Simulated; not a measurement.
# EuNbO3: parallel and opposed starts

Aim: find out whether EuNbO3 carries moments, and which collinear order costs least.

Calculated with an electronic-structure code; PBEsol with U = 6 eV on Eu f; plane-wave spin-polarised DFT, collinear, default PAW files, self-consistent single point.

The database entry behind the starting cell lists a temperature of 500 K, so it need not match the best structure at ambient conditions.

### Step 1. The starting structure

The structure is cubic, space group Pm-3m (No. 221). Conventional cell: a = 4.028 Å, b = 4.028 Å, c = 4.028 Å, α = 90.00°, β = 90.00°, γ = 90.00°. Nearest to Eu lie 12 O at 2.85 Å. Nearest to Nb lie 6 O at 2.01 Å. Nearest to O lie 2 Nb at 2.01 Å and 4 Eu at 2.85 Å. Farther neighbours and most contacts between anions are not listed.

Coordinates:

```cif
data_structure
_symmetry_space_group_name_H-M 'P 1'
_symmetry_Int_Tables_number 1
_cell_length_a 4.0275
_cell_length_b 4.0275
_cell_length_c 4.0275
_cell_angle_alpha 90.000
_cell_angle_beta 90.000
_cell_angle_gamma 90.000
_cell_volume 65.33
loop_
_atom_site_label
_atom_site_type_symbol
_atom_site_fract_x
_atom_site_fract_y
_atom_site_fract_z
_atom_site_occupancy
Eu1 Eu 0.50000 0.50000 0.50000 1
Nb2 Nb 0.00000 0.00000 0.00000 1
O3 O 0.50000 0.00000 0.00000 1
O4 O 0.00000 0.50000 0.00000 1
O5 O 0.00000 0.00000 0.50000 1
```

### Step 2. Order 1, typed as ferro +

The first start has every moment pointing the same way.

input.yaml reads:

```yaml
crystal:
  lattice:
    - [4.02753, 0.0, 0.0]
    - [0.0, 4.02753, 0.0]
    - [0.0, 0.0, 4.02753]
  atoms:
    - { symbol: Eu, position: [0.5, 0.5, 0.5], spin: 7.0 }
    - { symbol: Nb, position: [0.0, 0.0, 0.0] }
    - { symbol: O, position: [0.5, 0.0, 0.0] }
    - { symbol: O, position: [0.0, 0.5, 0.0] }
    - { symbol: O, position: [0.0, 0.0, 0.5] }
magnetization:
  spin_polarized: true
kpoints:
  mp_grid: { grid: [8, 8, 8] }
hamiltonian:
  xc: pbesol
  hubbard:
    sites: [{ species: Eu, l: f, u_eff: 6.0 }]
    projectors: ortho-atomic
scf:
  occupations: { method: fermi_dirac, width: 0.05 }
  lower_state_search: "off"
checkpoint:
  write: ground.run
  compress: false
  write_wavefunctions: false
  write_every: 100000
```

Run with:

```
dft run input.yaml --threads 4 --pin off --max-ram 8192MiB --backend cpu --events-out ev --progress --plain --runs-dir out
```

Numbers of over 12 decimals in the logs are rounded to 6 here.

Output:

```text
Engine: dft, aarch64-unknown-linux-gnu
Pseudopotentials: kind: paw
Pseudopotential: Eu, paw, valence charge 17, recommended cutoff 420 eV (normal), Eu.paw
Pseudopotential: Nb, paw, valence charge 13, recommended cutoff 420 eV (normal), Nb.paw
Pseudopotential: O, paw, valence charge 6, recommended cutoff 420 eV (normal), O.paw
Functional definition: PBEsol
  exchange = pbesol_x
  correlation = pbesol_c
Crystal: 5 atoms, lattice volume = 65.331 Å³
Basis set: ecut = 420 eV, 1309 PW (Γ)
Bands: 33, of which v1, the nominal top of the filled ones, is band 24 counted from 1 (23 counted from 0)
Symmetry: 48 space group operations
Space group: Pm-3m (ITA 221), of the structure as read, at distance tolerance 4.0e-5 Å
Magnetic group: BNS 221.92 (UNI 1594), of the structure as read, at distance tolerance 4.0e-5 Å
k-points: 35 of 512
Non-local potential: Eu, projectors of the file, l = 0: 3, l = 1: 2, l = 2: 2, l = 3: 3
Non-local potential: Nb, projectors of the file, l = 0: 3, l = 1: 2, l = 2: 2, l = 3: 1
Non-local potential: O, projectors of the file, l = 0: 2, l = 1: 2, l = 2: 1
PAW form: soft (Blöchl's): semilocal exchange-correlation on the pseudo side does not see the compensation charge
PAW frozen core: Eu, regenerated for the run's functional, and the local potential with it (the file was generated under x = pbe(κ = 0.804, μ = 0.219515), c = pbe(β = 0.066725))
PAW frozen core: Nb, regenerated for the run's functional, and the local potential with it (the file was generated under x = pbe(κ = 0.804, μ = 0.219515), c = pbe(β = 0.066725))
PAW frozen core: O, regenerated for the run's functional, and the local potential with it (the file was generated under x = pbe(κ = 0.804, μ = 0.219515), c = pbe(β = 0.066725))
PAW one-centre angular grid: Eu, 590 points (default); XC on 64 Gauss nodes
PAW one-centre angular grid: Nb, 590 points (default); XC on 64 Gauss nodes
PAW one-centre angular grid: O, 110 points (default); XC on 64 Gauss nodes
Initial density: superposition of atomic densities (chi_scale 0.1, normalization cell, long waves kept (reshape's long-wave potential 0.01 eV rms))
Starting moments: Σ|m| = 7 μB on 1 of 5 sites
Initial wavefunctions: pseudopotential atomic-orbital guess
Functional: x = pbesol(κ = 0.804, μ = 0.123457), c = pbesol(β = 0.046)
SCF iter   1: F=—  HF=-14847.188667 eV  |F-HF|=—  |Δ(HF+E_count)|=         —  Δρ=2.50e-1 (↑2.50e-1 ↓1.98e-1)  dr2=3.93e0  dr2_m=2.93e1  M=7.098 μB ∫|m|=7.267 μB  β_m=1.00  ethr=3.10e-3  ⟨swp⟩=5.9  Hψ=8869  notcnv=0
preconditioner: auto → Kerker (q_TF=auto, 2.592 Å⁻¹)  [metal: Δε(μ)=0.036 eV  Ē_g=13.527 eV  σ=0.050 eV  W_gap=0.18  n_scr=18 (ndim 8)  ℏωp=28.3 eV  f_vac=0.000  D(μ)=1.57/eV (n_scr^D=6)]
spin=Collinear: Kerker preconditioning applied to the charge; magnetization (m = ρ↑ − ρ↓) channel mixes plain (no charge-response kernel on spin).
SCF iter   2: F=—  HF=-14840.342480 eV  |F-HF|=—  |Δ(HF+E_count)|=    6.85e0  Δρ=4.57e-2 (↑4.57e-2 ↓2.63e-2)  dr2=1.39e0  dr2_m=4.71e-1  M=7.019 μB ∫|m|=7.144 μB  β_m=1.00  ethr=3.10e-3  ⟨swp⟩=2.8  Hψ=5961  notcnv=0  defer=143
SCF iter   3: F=—  HF=-14842.715586 eV  |F-HF|=—  |Δ(HF+E_count)|=    2.37e0  Δρ=1.46e-2 (↑1.46e-2 ↓1.29e-2)  dr2=4.09e-1  dr2_m=9.90e-3  M=6.991 μB ∫|m|=7.095 μB  β_m=1.00  ethr=2.90e-3  ⟨swp⟩=2.8  Hψ=3865  notcnv=0  defer=146
SCF iter   4: F=—  HF=-14846.338992 eV  |F-HF|=—  |Δ(HF+E_count)|=    3.62e0  Δρ=6.41e-3 (↑4.81e-3 ↓6.41e-3)  dr2=4.38e-2  dr2_m=7.96e-3  M=6.998 μB ∫|m|=7.095 μB  β_m=0.30  ethr=8.53e-4  ⟨swp⟩=3.0  Hψ=4877  notcnv=0  defer=133
SCF iter   5: F=—  HF=-14847.581808 eV  |F-HF|=—  |Δ(HF+E_count)|=    1.24e0  Δρ=5.81e-3 (↑3.48e-3 ↓5.81e-3)  dr2=1.76e-2  dr2_m=7.59e-3  M=7.003 μB ∫|m|=7.097 μB  β_m=0.30  ethr=9.13e-5  ⟨swp⟩=2.6  Hψ=4712  notcnv=0  defer=126
SCF iter   6: F=—  HF=-14848.209647 eV  |F-HF|=—  |Δ(HF+E_count)|=   6.28e-1  Δρ=5.81e-3 (↑5.81e-3 ↓3.49e-3)  dr2=4.18e-3  dr2_m=1.25e-2  M=7.001 μB ∫|m|=7.092 μB  β_m=0.30  ethr=3.66e-5  ⟨swp⟩=2.5  Hψ=4462  notcnv=0  defer=126
SCF iter   7: F=—  HF=-14848.547986 eV  |F-HF|=—  |Δ(HF+E_count)|=   3.38e-1  Δρ=3.77e-3 (↑3.77e-3 ↓3.31e-3)  dr2=6.28e-4  dr2_m=7.34e-3  M=7.004 μB ∫|m|=7.094 μB  β_m=0.30  ethr=8.70e-6  ⟨swp⟩=2.1  Hψ=4409  notcnv=0  defer=126
SCF iter   8: F=—  HF=-14848.706654 eV  |F-HF|=—  |Δ(HF+E_count)|=   1.59e-1  Δρ=2.98e-3 (↑2.98e-3 ↓2.81e-3)  dr2=2.01e-4  dr2_m=4.95e-3  M=7.005 μB ∫|m|=7.095 μB  β_m=0.30  ethr=1.31e-6  ⟨swp⟩=2.1  Hψ=4357  notcnv=0  defer=126
Mixer restart at iter 8: flushing history
spin-set hold released at iteration 8 (site moments contracting): the magnetisation degrees of freedom join the quasi-Newton model from the next iteration; the mixer history was flushed
SCF iter   9: F=—  HF=-14848.781433 eV  |F-HF|=—  |Δ(HF+E_count)|=   7.48e-2  Δρ=2.37e-3 (↑2.36e-3 ↓2.37e-3)  dr2=1.03e-4  dr2_m=3.30e-3  M=7.006 μB ∫|m|=7.095 μB  β_m=0.65  ethr=4.18e-7  ⟨swp⟩=3.0  Hψ=4216  notcnv=0  defer=126
SCF iter  10: F=—  HF=-14848.857043 eV  |F-HF|=—  |Δ(HF+E_count)|=   7.56e-2  Δρ=8.53e-4 (↑8.53e-4 ↓5.03e-4)  dr2=6.98e-5  dr2_m=2.72e-4  M=7.009 μB ∫|m|=7.097 μB  β_m=0.76  ethr=2.15e-7  ⟨swp⟩=3.0  Hψ=5692  notcnv=0  defer=126
SCF iter  11: F=—  HF=-14848.857115 eV  |F-HF|=—  |Δ(HF+E_count)|=   7.15e-5  Δρ=1.98e-4 (↑1.01e-4 ↓1.98e-4)  dr2=2.53e-5  dr2_m=6.76e-6  M=7.010 μB ∫|m|=7.099 μB  β_m=0.70  ethr=1.45e-7  ⟨swp⟩=2.0  Hψ=3856  notcnv=0  defer=126
SCF iter  12: F=—  HF=-14848.857105 eV  |F-HF|=—  |Δ(HF+E_count)|=   9.90e-6  Δρ=7.14e-5 (↑7.14e-5 ↓5.88e-5)  dr2=7.95e-7  dr2_m=2.38e-6  M=7.011 μB ∫|m|=7.099 μB  β_m=0.79  ethr=5.27e-8  ⟨swp⟩=2.0  Hψ=3426  notcnv=0  defer=126
SCF iter  13: F=—  HF=-14848.857107 eV  |F-HF|=—  |Δ(HF+E_count)|=   1.88e-6  Δρ=1.93e-5 (↑1.93e-5 ↓1.74e-5)  dr2=1.57e-7  dr2_m=1.72e-7  M=7.011 μB ∫|m|=7.100 μB  β_m=0.89  ethr=1.66e-9  ⟨swp⟩=2.0  Hψ=3441  notcnv=0  defer=126
SCF iter  14: F=-14848.857107 eV  HF=-14848.857107 eV  |F-HF|=4.71e-8  |Δ(HF+E_count)|=   2.93e-7  Δρ=7.91e-6 (↑6.14e-6 ↓7.91e-6)  dr2=7.12e-8  dr2_m=1.02e-8  M=7.012 μB ∫|m|=7.100 μB  ethr=2.08e-10  ⟨swp⟩=9.0  Hψ=8504  notcnv=0
SCF 1 converged in 14 iterations: F = -14848.857107 eV  dr2 = 7.12e-8
  greatest PAW one-centre occupation: 1.000 electrons in one spin orbital (limit 2), on the Eu atom at site 0 (counted from 0), in its partial waves of l = 0
SCF converged after 14 iterations
Magnetization: 7.0116 μB (27.5058 up, 20.4942 down)
Absolute magnetization: 7.1002 μB (∫|ρ↑−ρ↓|, with the PAW one-centre terms)
Spin contamination: 0.0474 ħ² per cell (⟨S²⟩ above its minimum at these occupations)
Per-site moments (μB) at R_I (Å): [(6.871588, 1.174756), (0.0042768, 0.830678), (-0.014579, 0.830678), (-0.014579, 0.830678), (-0.014579, 0.830678)]
Free energy (F): -14848.857107 eV
Harris-Foulkes:  -14848.857107 eV  (|F-HF|=4.71e-8)
Internal energy: -14848.842858 eV  (E = F + TS)
E sigma→0 (E₀):  -14848.849983 eV
Entropy (-TS):   -0.014249 eV (-2.850 meV/atom)
Fermi energy:    15.018059 eV
--- Per-component energies (eV) ---
  E_band       = -32.567556
  E_kinetic    = 1269.336583
  E_local      = -3284.283759  (includes V_loc(G=0)·N_el)
  E_nonlocal   = 751.147774
  E_hartree    = 1196.850351
  E_xc         = -568.815121
  E_vxc        = -695.283108  (∫ρ·V_xc dr)
  E_hubbard    = 0.135306  (on-site DFT+U / exact-exchange correction)
  E_vhub       = -20.690657  (the Hubbard potential's part of the band-sum identity)
  E_paw        = -9767.156582  (= ΣΔE_a)
  E_vpaw       = -446.497190  (= ΣTr[D̂ρ^β])
  E_aug_tail   = 0.007236  (compensation charges beyond the density's cutoff)
  E_ewald      = -4446.946050
  E_core_change = 0.881404  (= ΣΔE_core)
  E_smearing   = -0.014249  (= −TS)
  E_closure    = 0.000000  (closes the sum)
  Σ components = -14848.857107   (vs F -14848.857107, Δ=0.00e0)
Occupation matrices written to <dir>
```

The job ended after 3.1 s (4 threads of Arm Neoverse V2, shared host; peak memory 0.52 GiB).

The column dr2 measures how far the density is from self-consistency, as an energy; F and HF (Harris–Foulkes) agree once it is small.

Site moment by atom:

```
atom  site moment (μB)
 Eu1              6.87
 Nb2              0.00
  O3             -0.01
  O4             -0.01
  O5             -0.01
```

The run ends ferromagnetic, with moments up to 6.87 μB.

### Step 3. Order 2, typed as antiferro q=(1/2,1/2,1/2) +−

Wavevectors q are in fractions of the reciprocal vectors of the first cell as typed.

Opposed moments come next; the k mesh has the same density, so that energies compare.

The cell is doubled to 10 atoms to hold this order.

input.yaml, the sections that differ from step 2:

```yaml
crystal:
  lattice:
    - [8.05506, 0.0, 0.0]
    - [4.02753, 4.02753, 0.0]
    - [4.02753, 0.0, 4.02753]
  atoms:
    - { symbol: Eu, position: [0.75, 0.5, 0.5], spin: 7.0 }
    - { symbol: Eu, position: [0.25, 0.5, 0.5], spin: -7.0 }
    - { symbol: Nb, position: [0.0, 0.0, 0.0] }
    - { symbol: Nb, position: [0.5, 0.0, 0.0] }
    - { symbol: O, position: [0.25, 0.0, 0.0] }
    - { symbol: O, position: [0.75, 0.0, 0.0] }
    - { symbol: O, position: [0.75, 0.5, 0.0] }
    - { symbol: O, position: [0.25, 0.5, 0.0] }
    - { symbol: O, position: [0.75, 0.0, 0.5] }
    - { symbol: O, position: [0.25, 0.0, 0.5] }
kpoints:
  mp_grid: { grid: [4, 8, 8] }
output:
  write_density: true
  write_potential: true
  elf: true
  volumetric_format: npy
# magnetization, hamiltonian, scf, checkpoint: as in step 2
```

Output:

```text
[...]
Crystal: 10 atoms, lattice volume = 130.661 Å³
Basis set: ecut = 420 eV, 2637 PW (Γ)
Bands: 66, of which v1, the nominal top of the filled ones, is band 48 counted from 1 (47 counted from 0)
Symmetry: 48 space group operations
[...]
k-points: 19 of 256
[...]
Starting moments: Σ|m| = 14 μB on 2 of 10 sites
Starting magnetic order: antiferromagnet; a translation exchanges its spin sublattices: spin-degenerate at every k-point
[...]
SCF iter   1: F=—  HF=-29694.527528 eV  |F-HF|=—  |Δ(HF+E_count)|=         —  Δρ=2.25e-1 (↑2.25e-1 ↓2.25e-1)  dr2=7.88e0  dr2_m=5.87e1  M=0.000 μB ∫|m|=14.223 μB  β_m=1.00  ethr=3.10e-3  ⟨swp⟩=5.3  Hψ=4297  notcnv=0  defer=73
[...]
SCF iter  16: F=-29697.709409 eV  HF=-29697.709409 eV  |F-HF|=2.22e-10  |Δ(HF+E_count)|=   1.81e-8  Δρ=6.50e-7 (↑6.50e-7 ↓6.50e-7)  dr2=1.09e-9  dr2_m=2.29e-10  M=0.000 μB ∫|m|=14.105 μB  ethr=3.14e-11  ⟨swp⟩=1.4  Hψ=3385  notcnv=0
SCF 1 converged in 16 iterations: F = -29697.709409 eV  dr2 = 1.09e-9
[...]
SCF converged after 16 iterations
an eigenvalue changed by more than its tolerance at an iteration that met the thresholds in force, so the SCF went on 1 time: the last check found none over its tolerance
Magnetization: 0.0000 μB (48.0000 up, 48.0000 down)
Absolute magnetization: 14.1087 μB (∫|ρ↑−ρ↓|, with the PAW one-centre terms)
[...]
Per-site moments (μB) at R_I (Å): [(6.869144, 1.174756), (-6.869144, 1.174756), (-2.4506068612964074e-16, 0.830678), (3.5686455814093244e-16, 0.830678), (-1.5781664311365103e-16, 0.830678), (-1.940519270858008e-17, 0.830678), (-9.596810428119015e-17, 0.830678), (8.618098888665612e-17, 0.830678), (-2.742825958549719e-16, 0.830678), (2.4829974108393803e-16, 0.830678)]
Free energy (F): -29697.709409 eV
[...]
Internal energy: -29697.680477 eV  (E = F + TS)
E sigma→0 (E₀):  -29697.694943 eV
Entropy (-TS):   -0.028931 eV (-2.893 meV/atom)
Fermi energy:    15.020871 eV
[...]
--- Band table (eV; the first three rows and the last of 38) ---
  k-point 0 ↑: bands = [... 44 lower, 12.6555, 12.6555, 12.6555, 13.5897, 13.5897, 13.5897, 16.1684, 16.1684, ... 14 higher]
  k-point 1 ↑: bands = [... 44 lower, 12.5929, 12.5929, 12.6010, 13.6546, 14.0355, 14.0355, 16.4028, 16.4366, ... 14 higher]
  k-point 2 ↑: bands = [... 44 lower, 12.4871, 12.5045, 12.5045, 13.8121, 14.9829, 14.9829, 16.7756, 16.7756, ... 14 higher]
  k-point 18 ↓: bands = [... 44 lower, 12.3853, 12.3853, 12.6519, 15.6200, 15.6200, 15.7450, 15.7450, 15.7454, ... 14 higher]
Occupation matrices written to <dir>
```

Run time: 5 s. Hardware: 4 threads; peak memory 0.84 GiB.

Site moment by atom:

```
atom  site moment (μB)
 Eu1              6.87
 Eu2             -6.87
 Nb3              0.00
 Nb4              0.00
  O5              0.00
  O6              0.00
  O7              0.00
  O8              0.00
  O9              0.00
 O10              0.00
```

The run ends antiferromagnetic, with moments up to 6.87 μB, 0.481 meV an atom above the first run in free energy.

[end of part 1 of 2]

[Logs and program files are shortened in this print: banners, set-up blocks, solver, clock and traceback lines can be left out without a mark of their own.]

[Logs are printed without paths, hosts, clocks, repeated set-up lines and the standing remarks that a program may print on its own settings, such as how far it seeks lower states.]

[Hosts, paths, dates, database ids (printed as entryN), source tags and the programs' standing remarks are cut or masked in the printed files.]

[Where a cell is said to come from a database of computed structures, the database is the Materials Project.]
